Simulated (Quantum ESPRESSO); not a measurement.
# Simulated XPS, UPS and emission spectra of RbNO3, part 3 of 11

What would valence photoemission of RbNO3 look like, and what sets its shape?

Quantum ESPRESSO 7.5; DFT, LDA, plane waves, ultrasoft GBRV pseudopotentials, scalar-relativistic (the session's first sound run).

So far. Step 2 (The base run: self-consistent run): At this level the gap is 2.89 eV on the k-mesh of the self-consistent run, which can miss the band edges.

## 4. Projected DOS and spectra

projwfc.x splits the states by atom and shell, which the spectra need, since each shell has its own cross section.

Input file projwfc.in:

```
&projwfc
  prefix = 'pes'
  outdir = './tmp'
  filpdos = 'pes'
  ngauss = 0
  degauss = 0.00735
  DeltaE = 0.05
  Emin = -27.01
  Emax = 14.99
/
```

Run with:

```bash
$ OMP_NUM_THREADS=1 mpirun -n 4 projwfc.x -nk 4 -in projwfc.in > projwfc.out
```

Output:

```text
[banner, memory and clock lines left out]
Program PROJWFC v.7.5 starts

          URL

     ./tmp/pes.save/

     IMPORTANT: XC functional enforced from input :
     Exchange-correlation= PZ
                           (   1   1   0   0   0   0   0)
     Any further DFT definition will be discarded
     Please, verify this is what you really want

     G-vector sticks info

     Check: negative core charge=   -0.000002

     negative rho (up, down):  6.369E-02 0.000E+00

     Gaussian broadening (read from input): ngauss,degauss=   0    0.007350

     Calling projwave ....

  Problem Sizes
  natomwfc =           26
  nbnd     =           30
  nkstot   =           65
  npwx     =         2964
  nkb      =           65

     Atomic states used for projection
     (read from pseudopotential files):

     state #   1: atom   1 (Rb ), wfc  1 (l=0 m= 1)
     state #   2: atom   1 (Rb ), wfc  2 (l=1 m= 1)
     state #   3: atom   1 (Rb ), wfc  2 (l=1 m= 2)
     state #   4: atom   1 (Rb ), wfc  2 (l=1 m= 3)
     state #   5: atom   1 (Rb ), wfc  3 (l=0 m= 1)
     state #   6: atom   1 (Rb ), wfc  4 (l=2 m= 1)
     state #   7: atom   1 (Rb ), wfc  4 (l=2 m= 2)
     state #   8: atom   1 (Rb ), wfc  4 (l=2 m= 3)
     state #   9: atom   1 (Rb ), wfc  4 (l=2 m= 4)
     state #  10: atom   1 (Rb ), wfc  4 (l=2 m= 5)
     state #  11: atom   2 (O  ), wfc  1 (l=0 m= 1)
     state #  12: atom   2 (O  ), wfc  2 (l=1 m= 1)
     state #  13: atom   2 (O  ), wfc  2 (l=1 m= 2)
     state #  14: atom   2 (O  ), wfc  2 (l=1 m= 3)
     state #  15: atom   3 (O  ), wfc  1 (l=0 m= 1)
     state #  16: atom   3 (O  ), wfc  2 (l=1 m= 1)
     state #  17: atom   3 (O  ), wfc  2 (l=1 m= 2)
     state #  18: atom   3 (O  ), wfc  2 (l=1 m= 3)
     state #  19: atom   4 (O  ), wfc  1 (l=0 m= 1)
     state #  20: atom   4 (O  ), wfc  2 (l=1 m= 1)
     state #  21: atom   4 (O  ), wfc  2 (l=1 m= 2)
     state #  22: atom   4 (O  ), wfc  2 (l=1 m= 3)
     state #  23: atom   5 (N  ), wfc  1 (l=0 m= 1)
     state #  24: atom   5 (N  ), wfc  2 (l=1 m= 1)
     state #  25: atom   5 (N  ), wfc  2 (l=1 m= 2)
     state #  26: atom   5 (N  ), wfc  2 (l=1 m= 3)

 k =   0.0000000000  0.0000000000  0.0000000000
==== e(   1) =   -24.22084 eV ====
     psi = 0.376*[#  23]+0.114*[#  11]+0.114*[#  15]+0.114*[#  19]+0.068*[#   1]
          +0.060*[#   5]+0.048*[#  13]+0.036*[#  18]+0.036*[#  22]+0.012*[#  17]
          +0.012*[#  21]
    |psi|^2 = 0.991
==== e(   2) =   -23.78485 eV ====
     psi = 0.920*[#   1]+0.031*[#  23]+0.008*[#  11]+0.008*[#  15]+0.008*[#  19]
          +0.007*[#  13]+0.005*[#  18]+0.005*[#  22]+0.002*[#   6]+0.002*[#  17]
          +0.002*[#  21]+0.001*[#   5]
    |psi|^2 = 0.999
==== e(   3) =   -18.73684 eV ====
     psi = 0.196*[#  11]+0.196*[#  15]+0.196*[#  19]+0.172*[#  25]+0.172*[#  26]
          +0.016*[#  13]+0.013*[#  18]+0.013*[#  22]+0.006*[#  17]+0.006*[#  21]
          +0.002*[#  14]+0.002*[#   7]+0.002*[#   8]
    |psi|^2 = 0.991
==== e(   4) =   -18.73684 eV ====
     psi = 0.196*[#  11]+0.196*[#  15]+0.196*[#  19]+0.172*[#  25]+0.172*[#  26]
          +0.016*[#  13]+0.013*[#  18]+0.013*[#  22]+0.006*[#  17]+0.006*[#  21]
          +0.002*[#  14]+0.002*[#   7]+0.002*[#   8]
    |psi|^2 = 0.991
==== e(   5) =    -8.42950 eV ====
     psi = 0.145*[#  11]+0.145*[#  15]+0.145*[#  19]+0.124*[#  23]+0.114*[#  13]
          +0.090*[#   5]+0.086*[#  18]+0.086*[#  22]+0.029*[#  17]+0.029*[#  21]
          +0.003*[#   1]
    |psi|^2 = 0.994
==== e(   6) =    -7.94085 eV ====
     psi = 0.479*[#   3]+0.479*[#   4]+0.009*[#  13]+0.007*[#  18]+0.007*[#  22]
          +0.002*[#  17]+0.002*[#  21]+0.002*[#  25]+0.002*[#  26]+0.002*[#  11]
          +0.002*[#  15]+0.002*[#  19]+0.001*[#  12]+0.001*[#  16]+0.001*[#  20]

    |psi|^2 = 0.999
==== e(   7) =    -7.94085 eV ====
     psi = 0.479*[#   3]+0.479*[#   4]+0.009*[#  13]+0.007*[#  18]+0.007*[#  22]
          +0.002*[#  17]+0.002*[#  21]+0.002*[#  25]+0.002*[#  26]+0.002*[#  11]
          +0.002*[#  15]+0.002*[#  19]+0.001*[#  12]+0.001*[#  16]+0.001*[#  20]

    |psi|^2 = 0.999
==== e(   8) =    -7.92321 eV ====
     psi = 0.975*[#   2]+0.009*[#  24]+0.003*[#  12]+0.003*[#  16]+0.003*[#  20]
          +0.002*[#  14]+0.002*[#  17]+0.002*[#  21]
    |psi|^2 = 1.000
==== e(   9) =    -6.57916 eV ====
     psi = 0.597*[#  24]+0.125*[#  12]+0.125*[#  16]+0.125*[#  20]+0.018*[#   2]

    |psi|^2 = 0.991
==== e(  10) =    -6.11281 eV ====
     psi = 0.141*[#  13]+0.114*[#  18]+0.114*[#  22]+0.088*[#  11]+0.088*[#  15]
          +0.088*[#  19]+0.074*[#  25]+0.074*[#  26]+0.058*[#  17]+0.058*[#  21]
          +0.031*[#  14]+0.015*[#   3]+0.015*[#   4]+0.013*[#   7]+0.013*[#   8]
          +0.002*[#   9]+0.002*[#  10]
    |psi|^2 = 0.986
==== e(  11) =    -6.11281 eV ====
     psi = 0.141*[#  13]+0.114*[#  18]+0.114*[#  22]+0.088*[#  11]+0.088*[#  15]
          +0.088*[#  19]+0.074*[#  25]+0.074*[#  26]+0.058*[#  17]+0.058*[#  21]
          +0.031*[#  14]+0.015*[#   3]+0.015*[#   4]+0.013*[#   7]+0.013*[#   8]
          +0.002*[#   9]+0.002*[#  10]
    |psi|^2 = 0.986
==== e(  12) =    -1.10585 eV ====
     psi = 0.227*[#  14]+0.181*[#  17]+0.181*[#  21]+0.089*[#  18]+0.089*[#  22]
          +0.051*[#  12]+0.051*[#  16]+0.051*[#  20]+0.043*[#  13]+0.005*[#   3]
          +0.005*[#   4]+0.005*[#   9]+0.005*[#  10]+0.003*[#   7]+0.003*[#   8]

    |psi|^2 = 0.990
==== e(  13) =    -1.10585 eV ====
     psi = 0.227*[#  14]+0.181*[#  17]+0.181*[#  21]+0.089*[#  18]+0.089*[#  22]
          +0.051*[#  12]+0.051*[#  16]+0.051*[#  20]+0.043*[#  13]+0.005*[#   3]
[...]
|psi|^2 = 0.990
==== e(  14) =    -0.99255 eV ====
     psi = 0.266*[#  12]+0.266*[#  16]+0.266*[#  20]+0.043*[#  14]+0.035*[#  17]
[...]
+0.011*[#  13]+0.002*[#   7]+0.002*[#   8]
    |psi|^2 = 0.993
==== e(  15) =    -0.99255 eV ====
     psi = 0.266*[#  12]+0.266*[#  16]+0.266*[#  20]+0.043*[#  14]+0.035*[#  17]
[...]
+0.011*[#  13]+0.002*[#   7]+0.002*[#   8]
    |psi|^2 = 0.993
==== e(  16) =     0.79644 eV ====
     psi = 0.330*[#  14]+0.247*[#  17]+0.247*[#  21]+0.082*[#  18]+0.082*[#  22]
          +0.007*[#   2]
    |psi|^2 = 0.996
[...]
psi = 0.381*[#  24]+0.203*[#  12]+0.203*[#  16]+0.203*[#  20]
[...]
+0.004*[#  19]
[...]
+0.004*[#  19]+0.001*[#   1]
[...]
+0.002*[#  17]+0.002*[#  21]
[...]
+0.002*[#  17]+0.002*[#  21]
[...]
+0.003*[#  26]
[...]
+0.003*[#  26]
[...]
k =   0.0000000000 -0.1103359697  0.0635729545
[...]
+0.002*[#  16]+0.002*[#  20]+0.001*[#  14]
[...]
+0.002*[#  20]+0.002*[#  21]+0.002*[#  22]
[...]
+0.001*[#  24]
[...]
+0.003*[#   2]+0.002*[#   5]
[...]
+0.006*[#   2]+0.003*[#   9]+0.003*[#  10]
[...]
+0.004*[#   4]
[...]
+0.006*[#   8]+0.004*[#   3]+0.004*[#   4]+0.001*[#   5]
[...]
+0.002*[#   3]+0.002*[#   4]+0.001*[#  14]
[...]
+0.009*[#  13]+0.002*[#   7]+0.002*[#   8]
[...]
+0.006*[#   2]+0.001*[#   9]+0.001*[#  10]
[...]
+0.002*[#  21]+0.002*[#  14]
[...]
+0.001*[#  14]
[...]
+0.009*[#   9]+0.009*[#  10]
[...]
+0.002*[#  25]+0.002*[#  26]
[...]
+0.001*[#   5]
[...]
+0.003*[#  15]+0.003*[#  19]+0.002*[#  17]+0.002*[#  21]
[...]
+0.002*[#  19]
[...]
+0.002*[#  21]+0.002*[#  23]
[...]
+0.002*[#  26]
[...]
+0.002*[#  10]
[...]
+0.004*[#  10]+0.001*[#  23]
[...]
k =   0.0000000000 -0.2206719394  0.1271459091
[...]
+0.013*[#  21]
[...]
+0.004*[#   7]+0.004*[#   8]+0.002*[#  14]
[...]
+0.001*[#   9]+0.001*[#  10]
[...]
+0.001*[#  24]+0.001*[#  25]+0.001*[#  26]
[...]
+0.001*[#  12]+0.001*[#  16]+0.001*[#  20]
[...]
+0.008*[#   5]+0.005*[#   2]+0.002*[#  24]
[...]
+0.003*[#   4]+0.002*[#   1]
[...]
+0.003*[#  18]+0.003*[#  22]+0.001*[#   5]+0.001*[#  13]
[...]
+0.005*[#  13]+0.002*[#   5]
[...]
+0.001*[#   7]+0.001*[#   8]
[...]
+0.002*[#  16]+0.002*[#  20]+0.001*[#  14]+0.001*[#  24]
[...]
k =   0.0000000000 -0.3310079091  0.1907188636
[...]
+0.013*[#  20]+0.004*[#   9]+0.004*[#  10]+0.003*[#   2]
[...]
+0.002*[#  18]+0.002*[#  22]+0.002*[#   5]+0.001*[#   6]
[...]
+0.002*[#  19]+0.001*[#  24]+0.001*[#  25]+0.001*[#  26]
[...]
k =   0.0000000000  0.4413438789 -0.2542918182
[...]
+0.041*[#  18]+0.041*[#  22]+0.014*[#  17]+0.014*[#  21]
[...]
+0.004*[#  15]+0.004*[#  19]+0.003*[#  25]+0.003*[#  26]
[...]
+0.010*[#  17]+0.010*[#  21]+0.001*[#   7]+0.001*[#   8]
[...]
+0.002*[#  18]+0.002*[#  22]+0.001*[#  25]+0.001*[#  26]
[...]
+0.008*[#  20]+0.004*[#   9]+0.004*[#  10]+0.004*[#   2]
[...]
+0.006*[#  21]+0.003*[#  18]+0.003*[#  22]+0.001*[#  13]
[...]
+0.013*[#  19]+0.009*[#  17]+0.009*[#  21]+0.001*[#  14]
[...]
+0.011*[#  11]+0.011*[#  15]+0.011*[#  19]+0.007*[#  14]
[...]
k =  -0.0955537527 -0.0551679849  0.1271459091
[...]
k =  -0.0955537527 -0.1655039546  0.1907188636
[...]
k =  -0.0955537527 -0.2758399243  0.2542918182
[...]
k =  -0.0955537527  0.4965118637 -0.1907188636
[...]
k =  -0.0955537527  0.3861758940 -0.1271459091
[...]
k =  -0.0955537527  0.2758399243 -0.0635729545
[...]
==== e(   3
[... cut ...]
|^2 = 0.980
[...]
+0.002*[#  16]+0.002*[#  20]+0.002*[#  23]
[...]
+0.004*[#  21]+0.003*[#  14]+0.001*[#   3]+0.001*[#   4]
[...]
+0.005*[#  10]+0.004*[#  23]+0.003*[#   6]
[...]
k =   0.5733225163  0.3310079091 -0.3814377272
[...]
+0.003*[#   2]+0.001*[#   5]+0.001*[#  23]
[...]
+0.003*[#   8]+0.001*[#  24]
[...]
+0.001*[#  15]+0.001*[#  18]+0.001*[#  19]+0.001*[#  22]
[...]
+0.009*[#  10]+0.001*[#   7]+0.001*[#   8]
[...]
+0.002*[#   3]+0.002*[#   4]+0.001*[#  24]+0.001*[#  13]
[...]
+0.005*[#  21]+0.002*[#  18]+0.002*[#  22]+0.002*[#   6]
[...]
+0.007*[#   6]+0.006*[#   5]
[...]
+0.021*[#   5]+0.002*[#   9]+0.002*[#  10]
[...]
+0.002*[#  13]+0.002*[#   2]+0.002*[#   3]+0.002*[#   4]
[...]
+0.002*[#  20]
[...]
+0.002*[#  12]+0.002*[#  16]+0.002*[#  20]
[...]
+0.004*[#  19]+0.003*[#  14]+0.001*[#   6]
[...]
+0.002*[#  17]+0.002*[#  21]
[...]
+0.005*[#  10]+0.003*[#   6]+0.003*[#  23]+0.001*[#  24]
[...]
+0.003*[#  10]+0.001*[#  24]
[...]
+0.006*[#  10]+0.002*[#  23]
[...]
k =   0.5733225163  0.2206719394 -0.3178647727
[...]
+0.001*[#  10]
[...]
+0.002*[#  14]
[...]
+0.001*[#  10]
[...]
+0.003*[#  19]+0.003*[#  14]
[...]
+0.002*[#   8]+0.002*[#  14]+0.001*[#  24]
[...]
+0.001*[#  22]
[...]
psi = 0.137*[#  13]+0.109*[#  18]+0.109*[#  22]+0.079*[#  11]+0.079*[#  15]
[...]
+0.007*[#   5]+0.006*[#   7]+0.006*[#   8]+0.001*[#  24]
    |psi|^2 = 0.991
==== e(  11) =    -5.94395 eV ====
     psi = 0.133*[#  13]+0.106*[#  18]+0.106*[#  22]+0.084*[#  11]+0.084*[#  15]
[...]
+0.038*[#   2]+0.032*[#   3]+0.032*[#   4]+0.027*[#  14]+0.007*[#   9]
          +0.007*[#  10]
    |psi|^2 = 0.988
==== e(  12) =    -1.25709 eV ====
     psi = 0.254*[#  14]+0.202*[#  17]+0.202*[#  21]+0.097*[#  18]+0.097*[#  22]
          +0.044*[#  13]+0.014*[#   7]+0.014*[#   8]+0.012*[#   5]+0.011*[#   9]
          +0.011*[#  10]+0.009*[#  12]+0.009*[#  16]+0.009*[#  20]+0.003*[#   3]
          +0.003*[#   4]
    |psi|^2 = 0.992
==== e(  13) =    -1.15894 eV ====
     psi = 0.264*[#  14]+0.210*[#  17]+0.210*[#  21]+0.101*[#  18]+0.101*[#  22]
          +0.047*[#  13]+0.011*[#   9]+0.011*[#  10]+0.006*[#   2]+0.006*[#  12]
          +0.006*[#  16]+0.006*[#  20]+0.003*[#   3]+0.003*[#   4]+0.001*[#   7]
          +0.001*[#   8]
    |psi|^2 = 0.989
==== e(  14) =    -0.84450 eV ====
     psi = 0.310*[#  12]+0.310*[#  16]+0.310*[#  20]+0.018*[#   6]+0.009*[#  14]
          +0.007*[#  17]+0.007*[#  21]+0.006*[#   5]+0.004*[#  18]+0.004*[#  22]
          +0.003*[#  24]+0.002*[#  13]
    |psi|^2 = 0.994
==== e(  15) =    -0.61170 eV ====
     psi = 0.324*[#  12]+0.324*[#  16]+0.324*[#  20]+0.004*[#  14]+0.003*[#  17]
          +0.003*[#  21]+0.001*[#   9]+0.001*[#  10]+0.001*[#  18]+0.001*[#  22]
          +0.001*[#   3]+0.001*[#   4]
    |psi|^2 = 0.993
==== e(  16) =     0.73513 eV ====
     psi = 0.328*[#  14]+0.246*[#  17]+0.246*[#  21]+0.082*[#  18]+0.082*[#  22]
          +0.004*[#   6]+0.004*[#   5]+0.001*[#   3]+0.001*[#   4]
    |psi|^2 = 0.997
==== e(  17) =     4.01951 eV ====
     psi = 0.389*[#  24]+0.168*[#  12]+0.168*[#  16]+0.168*[#  20]+0.073*[#   6]
          +0.007*[#   5]+0.003*[#   9]+0.003*[#  10]+0.001*[#   3]+0.001*[#   4]

    |psi|^2 = 0.984
==== e(  18) =     7.62634 eV ====
     psi = 0.314*[#   6]+0.195*[#   9]+0.195*[#
```

Run time: 1.5 s. Hardware: 4 MPI ranks of Arm Neoverse V1, shared host.

Numbers from this step:

```
zero of energy                                 : valence-band maximum
gap from the DOS mesh                          : 2.887 eV
share of occupied states in no projected shell : 0.0048 of the occupied states in the window
```

The DOS has structure finer than the step of the table below, so its rows give means over 1 eV, whole bins alone (the curve runs from -25.3 to 13.0 eV). Peaks (eV: height): total -19.6: 17.2, -8.8: 15.2, -6.8: 12.4, -2.0: 14.7; O 2p -6.9: 6.13, -2.0: 13.8, -1.4: 6.96, -0.1: 9.22; Rb 4p -9.5: 2.31, -8.8: 13.9; O 2s -25.0: 3.83, -19.6: 10.1, -9.5: 2.07, -6.8: 3.10; N 2p -19.6: 5.87, -7.5: 5.17, -6.9: 1.85, 3.4: 1.88.

* holds the states left over by the projection beside any projected weight of its own. The DOS by E, zero at the valence-band maximum; means over each step; 7 of 10 lines; values in states/eV/cell:

| E (eV) | total | O 2p | Rb 4p | O 2s | N 2p | Rb 4d | Rb 5p* |
| --- | --- | --- | --- | --- | --- | --- | --- |
| -24 | 0.256 | 0.00159 | 0 | 0.00132 | 8.8e-5 | 0.00419 | 0 |
| -23 | 0 | 0 | 0 | 0 | 0 | 0 | 0 |
| -22 | 0 | 0 | 0 | 0 | 0 | 0 | 0 |
| -21 | 0 | 0 | 0 | 0 | 0 | 0 | 0 |
| -20 | 2.75 | 0.146 | 0.00115 | 1.60 | 0.936 | 0.0319 | 0 |
| -19 | 1.25 | 0.0664 | 5.0e-4 | 0.729 | 0.425 | 0.0140 | 0 |
| -18 | 0 | 0 | 0 | 0 | 0 | 0 | 0 |
| -17 | 0 | 0 | 0 | 0 | 0 | 0 | 0 |
| -16 | 0 | 0 | 0 | 0 | 0 | 0 | 0 |
| -15 | 0 | 0 | 0 | 0 | 0 | 0 | 0 |
| -14 | 0 | 0 | 0 | 0 | 0 | 0 | 0 |
| -13 | 0 | 0 | 0 | 0 | 0 | 0 | 0 |
| -12 | 0 | 0 | 0 | 0 | 0 | 0 | 0 |
| -11 | 0 | 0 | 0 | 0 | 0 | 0 | 0 |
| -10 | 0.868 | 0.212 | 0.291 | 0.253 | 0.00140 | 0.0275 | 0.00408 |
| -9 | 5.58 | 0.532 | 4.30 | 0.440 | 0.0568 | 0.101 | 0.0126 |
| -8 | 2.36 | 0.496 | 1.00 | 0.281 | 0.467 | 0.0260 | 0.0110 |
| -7 | 5.19 | 2.44 | 0.237 | 0.994 | 1.28 | 0.0966 | 0.108 |
| -6 | 0.00329 | 0.00158 | 0 | 8.2e-4 | 4.8e-4 | 5.5e-5 | 3.6e-4 |
| -5 | 0 | 0 | 0 | 0 | 0 | 0 | 0 |
| -4 | 0 | 0 | 0 | 0 | 0 | 0 | 0 |
| -3 | 0 | 0 | 0 | 0 | 0 | 0 | 0 |
| -2 | 6.60 | 6.26 | 0 | 0.00639 | 0.00472 | 0.172 | 0.0986 |
| -1 | 1.39 | 1.37 | 0 | 0.00105 | 9.2e-4 | 0.00870 | 0.0140 |
| 0 | 2.00 | 1.96 | 0 | 5.3e-4 | 5.3e-4 | 0.0219 | 0.0116 |
| 1 | 0 | 0 | 0 | 0 | 0 | 0 | 0 |
| 2 | 0 | 0 | 0 | 0 | 0 | 0 | 0 |
| 3 | 1.41 | 0.746 | 0 | 0.00396 | 0.532 | 0.0722 | 0.0264 |
| 4 | 0.620 | 0.334 | 0 | 0.00607 | 0.223 | 0.0134 | 0.00963 |
| 5 | 0.341 | 0.0216 | 0 | 0.0400 | 0.00464 | 0.0182 | 0.0106 |
| 6 | 1.25 | 0.0639 | 0 | 0.0779 | 0.0160 | 0.526 | 0.106 |
| 7 | 3.28 | 0.218 | 0 | 0.139 | 0.0382 | 2.29 | 0.275 |
| 8 | 2.15 | 0.170 | 0 | 0.0668 | 0.0273 | 1.20 | 0.367 |
| 9 | 2.65 | 0.288 | 0 | 0.0988 | 0.0246 | 1.49 | 0.379 |
| 10 | 3.40 | 0.287 | 0 | 0.116 | 0.0911 | 1.98 | 0.594 |
| 11 | 3.76 | 0.322 | 0 | 0.0377 | 0.0948 | 1.14 | 1.69 |
| 12 | 3.03 | 0.272 | 0 | 0.0604 | 0.262 | 0.157 | 2.24 |

Sums over each group's atoms; a table of it gives point samples, which can step over narrow peaks. The DOS of the group by E, zero at the valence-band maximum; 7 of 8 lines; values in states/eV:

| E (eV) | O2: O 2p | Rb1: Rb 4p | O2: O 2s | N5: N 2p | Rb1: Rb 4d | N5: N 2s | Rb1: Rb 5s |
| --- | --- | --- | --- | --- | --- | --- | --- |
| -25.0 | 0.984 | 6.8e-4 | 2.26 | 1.4e-4 | 0.235 | 2.50 | 0.0571 |
| -22.5 | 0 | 0 | 0 | 0 | 0 | 0 | 0 |
| -20.0 | 5.3e-4 | 0 | 0.00586 | 0.00342 | 1.2e-4 | 0 | 3.2e-5 |
| -17.5 | 0 | 0 | 0 | 0 | 0 | 0 | 0 |
| -15.0 | 0 | 0 | 0 | 0 | 0 | 0 | 0 |
| -12.5 | 0 | 0 | 0 | 0 | 0 | 0 | 0 |
| -10.0 | 0.00203 | 0.00303 | 0.00252 | 9.2e-6 | 1.7e-4 | 5.6e-4 | 8.0e-5 |
| -7.5 | 2.23 | 0.206 | 0.0177 | 3.39 | 0.0514 | 7.3e-4 | 0.0105 |
| -5.0 | 0 | 0 | 0 | 0 | 0 | 0 | 0 |
| -2.5 | 0.00270 | 0 | 6.4e-6 | 0 | 1.0e-4 | 0 | 1.2e-4 |
| 0.0 | 6.27 | 0 | 0.00171 | 0.00168 | 0.0688 | 1.2e-4 | 0.0112 |
| 2.5 | 0 | 0 | 0 | 0 | 0 | 0 | 0 |
| 5.0 | 0.0256 | 0 | 0.0439 | 0.00512 | 0.0146 | 0.00638 | 0.271 |
| 7.5 | 0.223 | 0 | 0.119 | 0.0303 | 1.85 | 0.151 | 0.0802 |
| 10.0 | 0.212 | 0 | 0.132 | 0.113 | 2.39 | 0.0953 | 0.0906 |
| 12.5 | 0.634 | 0 | 0.141 | 0.638 | 0.159 | 0.00775 | 0.0195 |

This run's widths, added to any smearing of the DOS itself: Gaussian 0.6 eV, Lorentzian 0.1 eV plus 0.05 an eV of depth. Intensity against binding energy, zero at the valence-band maximum; values in % of the maximum within 13 eV:

| binding energy (eV) | 21.2 eV | 100 eV | 150 eV | 1486.7 eV | 8047.8 eV |
| --- | --- | --- | --- | --- | --- |
| -1 | 1.09 | 1.16 | 1.21 | 0.275 | 0.272 |
| 0 | 37.3 | 37.4 | 37.4 | 1.97 | 0.549 |
| 1 | 19.1 | 19.1 | 19.2 | 1.23 | 0.522 |
| 2 | 92.9 | 92.9 | 93.0 | 4.92 | 1.48 |
| 3 | 3.99 | 4.14 | 4.28 | 0.806 | 0.700 |
| 4 | 1.38 | 1.59 | 1.82 | 0.982 | 0.960 |
| 5 | 1.67 | 2.02 | 2.45 | 1.70 | 1.62 |
| 6 | 6.76 | 8.09 | 9.83 | 5.43 | 4.77 |
| 7 | 45.1 | 49.1 | 58.1 | 26.2 | 21.9 |
| 8 | - | 18.7 | 25.6 | 39.0 | 38.0 |
| 9 | - | 18.4 | 32.9 | 89.2 | 88.9 |
| 10 | - | 8.76 | 13.4 | 19.1 | 18.2 |
| 11 | - | 1.68 | 2.53 | 3.88 | 3.90 |
| 12 | - | 0.894 | 1.32 | 1.86 | 1.98 |
| 13 | - | 0.680 | 0.993 | 1.24 | 1.40 |
| 14 | - | 0.642 | 0.936 | 1.02 | 1.22 |
| 15 | - | 0.725 | 1.06 | 1.00 | 1.25 |
| 16 | - | 0.977 | 1.43 | 1.19 | 1.47 |
| 17 | - | 1.64 | 2.39 | 1.76 | 2.04 |
| 18 | - | 3.91 | 5.71 | 3.78 | 3.79 |
| 19 | - | 16.9 | 24.6 | 15.1 | 12.9 |
| 20 | - | 19.2 | 28.0 | 17.3 | 15.2 |
| 21 | - | 4.68 | 6.89 | 5.06 | 6.68 |
| 22 | - | 2.53 | 3.85 | 4.01 | 8.28 |
| 23 | - | 3.07 | 4.91 | 7.09 | 18.2 |
| 24 | - | 8.15 | 13.5 | 23.2 | 64.8 |
| 25 | - | 14.9 | 23.9 | 32.4 | 81.5 |

[end of part 3 of 11]

[Logs are printed without paths, hosts, clocks, repeated set-up lines and the standing remarks that a program may print on its own settings, such as how far it seeks lower states.]

[Hosts, paths, dates, database ids (printed as entryN), source tags and the programs' standing remarks are cut or masked in the printed files.]

[Maps of the electrostatic potential energy from the unnamed code leave out the sawtooth potential of an applied field or a dipole correction, so their vacuum need not be flat; work functions include it.]

[Peak lists hold at most the 14 tallest peaks of each spectrum; further lines can be left out.]
